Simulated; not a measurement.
**What do other settings change for glassy NaFeSi2O6 (120 atoms)?**

Density of this cell: 2.76 g/cm³. The cell holds 120 atoms: 12 Fe, 12 Na, 72 O and 24 Si. Its edges and angles: a = 11.856 Å, b = 11.856 Å, c = 11.856 Å, α = 90.0°, β = 90.0°, γ = 90.0°. 120 atoms (12 Fe, 12 Na, 72 O, 24 Si) placed at random at 2.76 g/cm³, melted at 4500 K for 20 ps at fixed volume with the Morse and Coulomb pair potential with partial charges (Pedone, Malavasi, Menziani, Cormack and Segre, J. Phys. Chem. B 110, 11780 (2006)). Quenched from 4500 K to 300 K at 20 K/ps and fixed volume, held 5 ps. The starting density is a measured one.

Geometry: as built.

Reference run: Kohn-Sham DFT, PBE, PAW (set soft_2), plane waves, cutoff 420 eV, Γ point, gaussian smearing of 0.025 eV, spin polarised, started with 9 moments up and 3 down in a pattern of our own, ending at 29.5 μB in the cell.

| Item | Value |
| --- | --- |
| r.m.s. force component | 1.337 eV/Å |
| pressure | 3.714 GPa |
| spacing of highest filled and lowest empty level | 0.0252 eV |
| SCF cycles | 37 |
| time | 64 s on 16 threads of Arm Neoverse V1, shared host |

Variants, in no order:
A. rPW86 exchange with PBE correlation+rVV10
B. functional LDA
C. norm-conserving potentials (1240 eV)
D. k-mesh 2×2×2
E. cutoff 200 eV

Q: Order the variants from the smallest to the largest r.m.s. change of the forces.

D, C, A, B, E.

```tsv
variant	Δ force, r.m.s. (meV/Å)	share of r.m.s. force (%)
D. k-mesh 2×2×2	5.45	0.407
C. norm-conserving potentials (1240 eV)	13.4	0.998
A. rPW86 exchange with PBE correlation+rVV10	65.3	4.88
B. functional LDA	179	13.4
E. cutoff 200 eV	642	48.0
```

In the spin-polarised runs the search for a state of lower energy was switched off. The run was spin polarised, started with 9 moments up and 3 down in a pattern of our own, ending at 29.5 μB in the cell; that starting order needn't be the real material's, and it bears on forces, charges and levels. Without a Hubbard term or exact exchange, open shells on Fe are likely too delocalised.

[Logs are printed without paths, hosts, clocks, repeated set-up lines and the standing remarks that a program may print on its own settings, such as how far it seeks lower states.]

[Hosts, paths, dates, database ids (printed as entryN), source tags and the programs' standing remarks are cut or masked in the printed files.]
